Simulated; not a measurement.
# Monolayer CaHBr: surface electronic structure, part 3 of 4

How far below the vacuum do the levels of monolayer CaHBr lie, and where along the normal do they sit?

DFT, PBEsol, plane-wave PAW, default files, scalar-relativistic (the session's first sound run).

So far, ionisation potential, upper face (eV): step 2 (relaxing the atoms) 6.78.

**3. Layer-resolved bands, DOS and potential (continued)**

Shapes are the site's partial DOS without matrix elements, which overweights lines from ligand s bands. Table of intensity by emission energy less the core level's binding energy, zero at the valence-band maximum; read off at these points; values in % of the unpolarised maximum:

```
emission energy less the core level's binding energy (eV)  Br K-beta valence  Br K-beta valence, E along x  Br K-beta valence, E along y  Br K-beta valence, E along z  Br L3-N1
                                                    -21.0              0.778                         0.816                         0.816                         0.701      1.53
                                                    -20.0              0.964                          1.03                          1.03                         0.842      2.25
                                                    -19.0               1.05                          1.11                          1.11                         0.913      2.89
                                                    -18.0               1.02                          1.06                          1.06                         0.924      3.69
                                                    -17.0               1.04                          1.07                          1.07                         0.975      5.63
                                                    -16.0               1.13                          1.15                          1.15                          1.08      10.0
                                                    -15.0               1.27                          1.30                          1.30                          1.23      22.3
                                                    -14.0               1.48                          1.51                          1.51                          1.44      64.3
                                                    -13.0               1.74                          1.77                          1.77                          1.69      91.0
                                                    -12.0               2.05                          2.09                          2.09                          1.98      33.2
                                                    -11.0               2.48                          2.53                          2.53                          2.39      13.3
                                                    -10.0               3.09                          3.16                          3.16                          2.96      6.89
                                                     -9.0               3.98                          4.08                          4.08                          3.78      4.18
                                                     -8.0               5.32                          5.47                          5.47                          5.01      2.80
                                                     -7.0               7.48                          7.74                          7.74                          6.97      2.03
                                                     -6.0               11.3                          11.7                          11.7                          10.3      1.58
                                                     -5.0               18.7                          19.7                          19.7                          16.8      1.39
                                                     -4.0               34.9                          37.2                          37.2                          30.2      1.80
                                                     -3.0               64.9                          69.4                          69.4                          55.7      2.26
                                                     -2.0               95.6                          95.6                          95.6                          95.5      1.76
                                                     -1.6               99.9                          97.6                          97.6                           105      1.61
                                                     -1.5               99.9                          97.2                          97.2                           105      1.55
                                                     -1.4               99.3                          96.4                          96.4                           105      1.49
                                                     -1.0               93.0                          89.4                          89.4                           100      1.21
                                                      0.0               58.2                          53.8                          53.8                          66.9     0.691
                                                      1.0               29.2                          27.1                          27.1                          33.6     0.486
```

Window up to 6.2 eV. Shell moments, by row:

```
element   shell  occupied states an atom  centre of occupied part (eV)  rms width of occupied part (eV)  centre up to the window's top (eV)  rms width up to the window's top (eV)
     Br      4s                    1.909                        -13.14                            1.549                              -12.78                                  3.008
     Br      4p                    5.714                        -1.698                            1.371                              -1.597                                  1.597
     Ca      4s                   0.4426                        -5.901                            5.229                             -0.5523                                  6.759
     Ca      3p                    5.918                        -19.45                           0.1142                              -19.45                                 0.1142
     Ca  4p/3d*                   0.3534                        -1.882                            2.843                               4.759                                   2.19
      H      1s                    1.659                        -1.508                            2.822                              -1.361                                  2.969
```

The broadened DOS, unweighted empty DOS by E, zero at the valence-band maximum; read off at these points:

```
E (eV)  broadened DOS, unweighted empty DOS (states/eV/cell)
 -0.97                                                     0
 -0.77                                                     0
 -0.47                                                     0
 -0.27                                                     0
 -0.07                                                     0
  0.03                                                     0
  0.13                                                     0
  0.43                                                     0
  0.63                                                     0
  0.83                                                     0
  1.03                                                     0
  1.33                                                     0
  1.53                                                     0
  1.73                                                     0
  2.03                                                     0
  2.23                                                     0
  2.43                                                     0
  2.63                                                     0
  2.93                                                     0
  3.13                                                1.3e-5
  3.33                                                3.2e-4
  3.63                                                0.0107
  3.83                                                0.0536
  4.03                                                 0.188
  4.23                                                 0.612
  4.53                                                  3.02
  4.73                                                  5.42
  4.83                                                  6.04
  4.93                                                  6.00
  5.13                                                  4.80
  5.43                                                  4.52
  5.63                                                  5.02
```

The spectra weight each projected shell by its atomic cross section (Dirac–Hartree–Slater) and angular factor, for unpolarised light with the analyser at 45° from the beam. Broadening, on top of any smearing of the DOS itself: a Gaussian of 0.45 eV and a Lorentzian of 0.2 eV plus 0.05 times the binding energy (full widths), Fermi edge at 300 K. Each atom is damped by exp[−depth/(λ cos θ)], θ = 0° from the normal, λ from the universal curve. Curves are cut 10 eV under the photon energy, above any shell that the free atom's threshold puts out of reach, or at the lower edge of the window: 11.2 eV at 21.2 eV, 21.4 eV at 60 eV, 21.4 eV at 150 eV, 21.4 eV at 1486.7 eV and 21.4 eV at 8047.8 eV. A star in tables and legends marks shells that hold the states left over by the projection (1.7 % of the filled ones), a stand-in for orbitals that the files don't project on. Dipole terms alone, which is rough above 3 keV; no background, satellites or final-state effects.

How the area divides among the shells (%):

```
shell  21.2 eV  60 eV  150 eV  1486.7 eV  8047.8 eV
Br 4s      0.0    9.0     7.0       15.7       41.8
Br 4p     86.2   21.6    14.0       35.0       36.7
Ca 3p      0.0   61.8    77.8       48.7       20.7
 H 1s     13.6    6.6     0.7        0.0        0.0
```

Cross sections used, in Mb an electron:

```
shell  21.2 eV  60 eV  150 eV  1486.7 eV  8047.8 eV
Br 4s        -  0.093   0.046     0.0013     3.9e-5
Br 4p      3.2  0.057   0.026     8.7e-4     9.9e-6
Ca 3p        -   0.17    0.16     0.0011     5.2e-6
 H 1s      1.9  0.092  0.0055     3.0e-6     9.6e-9
```

Regions along c: top from 11.1 to 16.7 Å, middle from 9.6 to 10.7 Å. The top region's edge passes close to a layer, so the weights are only a guide.

States with weight above 0.08 nearest the zero at M of the zone, within the window kept, -3.7 to 6.7 eV (levels that the program groups as degenerate share a row):

```
E (eV)  weight, total  weight, top  weight, middle
 -2.48           2.00         0.97            0.02
 -2.48           2.00         0.98            0.00
 -1.40           2.00         0.92            0.05
 -0.93           2.00         0.15            1.31
  4.59           2.00         0.56            0.61
  6.29           2.00         0.84            0.10
```

States with weight above 0.08 nearest the zero at Γ of the zone, within the window kept, -3.7 to 6.7 eV (levels that the program groups as degenerate share a row):

```
E (eV)  weight, total  weight, top  weight, middle
 -3.73           1.00         0.20            0.41
 -2.02           1.00         0.47            0.02
 -0.77           2.00         0.99            0.00
 -0.75           2.00         0.99            0.00
 -0.53           1.00         0.36            0.24
 -0.01           1.00         0.12            0.53
  4.07           1.00         0.41            0.03
  4.80           1.00         0.37            0.08
  5.45           1.00         0.42            0.09
  5.64           1.00         0.46            0.03
```

States with weight above 0.08 nearest the zero at X of the zone, within the window kept, -3.7 to 6.7 eV (levels that the program groups as degenerate share a row):

```
E (eV)  weight, total  weight, top  weight, middle
 -3.19           2.00         0.84            0.21
 -1.76           2.00         0.71            0.39
 -0.73           2.00         0.98            0.01
 -0.51           2.00         0.54            0.71
  4.68           2.00         0.69            0.28
  5.79           2.00         0.58            0.37
  6.22           2.00         0.83            0.09
```

The largest force component on a free atom is 0.053 eV/Å, a little over the usual target of 0.03 eV/Å.

**4. With spin–orbit coupling**

This step: DFT, PBEsol, plane-wave PAW, default files, with spin-orbit coupling.

Spin–orbit coupling splits and shifts levels of heavy atoms, so the bands are solved again with spinors.

The input, input.yaml:

```yaml
crystal:
  lattice:
    - [3.7265688468, 0.0, 0.0]
    - [0.0, 3.7265688468, 0.0]
    - [0.0, 0.0, 20.22126]
  atoms:
    - { symbol: Br, position: [0.5, 0.0, 0.6298974554] }
    - { symbol: Ca, position: [0.0, 0.5, 0.5631883236] }
    - { symbol: H, position: [0.5, 0.5, 0.5] }
    - { symbol: H, position: [0.0, 0.0, 0.5] }
    - { symbol: Ca, position: [0.5, 0.0, 0.4368116764] }
    - { symbol: Br, position: [0.0, 0.5, 0.3701025446] }
kpoints:
  mp_grid: { grid: [8, 8, 1] }
  band_path:
    path: [[0.5, 0.5, 0.0], [0.0, 0.0, 0.0], [0.5, 0.0, 0.0], [0.5, 0.5, 0.0]]
    npoints: 20
scf:
  occupations: { method: fermi_dirac, width: 0.02 }
  n_extra_bands: 16
hamiltonian:
  xc: pbesol
  pseudopotentials: { kind: paw_fr }
output:
  forces: true
  write_potential: true
  volumetric_format: []
  fatbands: true
magnetization:
  noncollinear: true
  spin_orbit: true
```

Started as:

```bash
$ dft run input.yaml --threads 2 --pin off --max-ram 4096MiB --backend cpu --events-out ev --progress --plain --runs-dir out
```

Numbers of over 12 decimals in the logs are rounded to 6 here.

Output:

```text
[...]
non-collinear run that drives no moment, with spin-orbit: no starting moment large enough to seed its density (crystal.atoms[].spin), no starting occupations that ask for one, no magnetisation constraint and no magnetic field, so the semilocal B_xc is pinned to zero
Crystal: 6 atoms, lattice volume = 280.819 Å³
Basis set: ecut = 420 eV, 5499 PW (Γ), exchange–correlation on 50×50×288 points (8 copies of the dense FFT grid, shifted against one another)
Bands: 52, of which v1, the nominal top of the filled ones, is band 36 counted from 1 (35 counted from 0)
Symmetry: 16 space group operations + 16 with time reversal
[...]
k-points: 15 of 64
Projection manifold: j_resolved (fully-relativistic pseudo-atomic orbitals)
[...]
SCF iter   1: F=—  HF=-9101.941714 eV  |F-HF|=—  |Δ(HF+E_count)|=         —  Δρ=2.75e-2  dr2=4.47e0  dr2_m=0.00e0 (ungated)  ethr=3.10e-3  |M|=0.00e0 ∫|m|=0.00e0 μB  |m|>n=0.0e0 m-floor=0.0e0 τ_xc=0.0e0  β_m=0.30  ⟨swp⟩=14.3  Hψ=2728  notcnv=0  defer=40
[...]
spin=Noncollinear: Resta preconditioning applied to the charge; magnetization (m_x, m_y, m_z) channels mix plain (no charge-response kernel on spin).
SCF iter   2: F=—  HF=-9101.005482 eV  |F-HF|=—  |Δ(HF+E_count)|=   9.36e-1  Δρ=1.69e-2  dr2=1.24e0  dr2_m=0.00e0 (ungated)  ethr=3.10e-3  |M|=0.00e0 ∫|m|=0.00e0 μB  |m|>n=0.0e0 m-floor=0.0e0 τ_xc=0.0e0  β_m=0.46  ⟨swp⟩=2.9  Hψ=635  notcnv=0  defer=150
[...]
SCF iter   8: F=-9100.646586 eV  HF=-9100.646586 eV  |F-HF|=1.22e-8  |Δ(HF+E_count)|=   1.13e-6  Δρ=3.06e-6  dr2=2.35e-8  dr2_m=0.00e0 (ungated)  ethr=2.78e-10  |M|=0.00e0 ∫|m|=0.00e0 μB  |m|>n=0.0e0 m-floor=0.0e0 τ_xc=0.0e0  ⟨swp⟩=26.5  Hψ=4091  notcnv=0
SCF 1 converged in 8 iterations: F = -9100.646586 eV  dr2 = 2.35e-8
[...]
SCF converged after 8 iterations
Magnetization: |M| = 0.0000 μB,  M = (+0.0000, +0.0000, +0.0000) μB
Absolute magnetization: 0.0000 μB (∫|m|)
  site 0: m = (+0.0000, +0.0000, +0.0000) μB, |m| = 0.0000 μB  (R = 1.22 Å)
  site 1: m = (+0.0000, +0.0000, +0.0000) μB, |m| = 0.0000 μB  (R = 0.93 Å)
  site 2: m = (+0.0000, +0.0000, +0.0000) μB, |m| = 0.0000 μB  (R = 0.93 Å)
  site 3: m = (+0.0000, +0.0000, +0.0000) μB, |m| = 0.0000 μB  (R = 0.93 Å)
  site 4: m = (+0.0000, +0.0000, +0.0000) μB, |m| = 0.0000 μB  (R = 0.93 Å)
  site 5: m = (+0.0000, +0.0000, +0.0000) μB, |m| = 0.0000 μB  (R = 1.22 Å)
Free energy (F): -9100.646586 eV
[...]
Internal energy: -9100.646586 eV  (E = F + TS)
E sigma→0 (E₀):  -9100.646586 eV
Fermi energy:    -0.225433 eV
[...]
--- Forces (eV/Å), atoms counted from 1 ---
  atom   1  Br     0.00000000     0.00000000     0.05247796
  atom   2  Ca    -0.00000000     0.00000000     0.05182772
  atom   3  H      0.00000000     0.00000000    -0.00000000
  atom   4  H      0.00000000     0.00000000     0.00000000
  atom   5  Ca     0.00000000     0.00000000    -0.05182772
  atom   6  Br    -0.00000000     0.00000000    -0.05247796
  max |Σ_I F_I| component: 6.94e-18 eV/Å
--- Band table (eV; the first three rows and the last of 15) ---
  k-point 0: bands = [... 32 lower, -2.7289, -2.7289, -2.2862, -2.2862, 1.7894, 1.7894, 2.5184, 2.5184, ... 12 higher]
  k-point 1: bands = [... 32 lower, -2.6326, -2.6326, -2.2755, -2.2755, 2.0523, 2.0523, 2.6490, 2.6490, ... 12 higher]
  k-point 2: bands = [... 32 lower, -2.5962, -2.5962, -2.4457, -2.4457, 2.3890, 2.3890, 2.4315, 2.4315, ... 12 higher]
  k-point 14: bands = [... 32 lower, -3.2084, -3.2084, -3.2084, -3.2084, 2.3086, 2.3086, 2.3086, 2.3086, ... 12 higher]
```

It took 2.7 min on 2 threads of Arm Neoverse V2, shared host; peak memory 1.3 GiB.

This step gave:

```
free energy                                                         : -9100.6466 eV
Fermi energy                                                        : -0.2254 eV
gap on the k-mesh                                                   : 4.065 eV
gap on the path                                                     : 4.052 eV
least direct gap on the path                                        : 4.076 eV
valence top on path                                                 : 0.0131 eV
ionisation potential, upper face                                    : 6.764 eV
upper vacuum level less the lowest empty level (Kohn–Sham affinity) : 2.699 eV
ionisation potential, lower face                                    : 6.764 eV
```

Electronic bands along the path, in eV, zero at the valence-band maximum; v1 is the highest filled band, c1 the lowest empty one:

```
  point     v4     v3     v2     v1
      M  -0.93  -0.93  -0.93  -0.93
halfway  -0.42  -0.42  -0.37  -0.37
      Γ  -0.45  -0.45  -0.01  -0.01
halfway  -0.32  -0.32  -0.17  -0.17
      X  -0.47  -0.47  -0.47  -0.47
halfway  -0.68  -0.68  -0.64  -0.64
      M  -0.93  -0.93  -0.93  -0.93
```

Side by side:

```
                                                                quantity  this run  base run  difference
                                   ionisation potential, upper face (eV)    6.7639    6.7695    -0.00560
upper vacuum level less the lowest empty level (Kohn–Sham affinity) (eV)     2.699    2.7005    -0.00150
                                                  gap on the k-mesh (eV)    4.0649    4.0690    -0.00414
```

[end of part 3 of 4]

[Logs are printed without paths, hosts, clocks, repeated set-up lines and the standing remarks that a program may print on its own settings, such as how far it seeks lower states.]

[Hosts, paths, dates, database ids (printed as entryN), source tags and the programs' standing remarks are cut or masked in the printed files.]

[Maps of the electrostatic potential energy from the program leave out the sawtooth potential of an applied field or a dipole correction, so their vacuum need not be flat; work functions include it.]
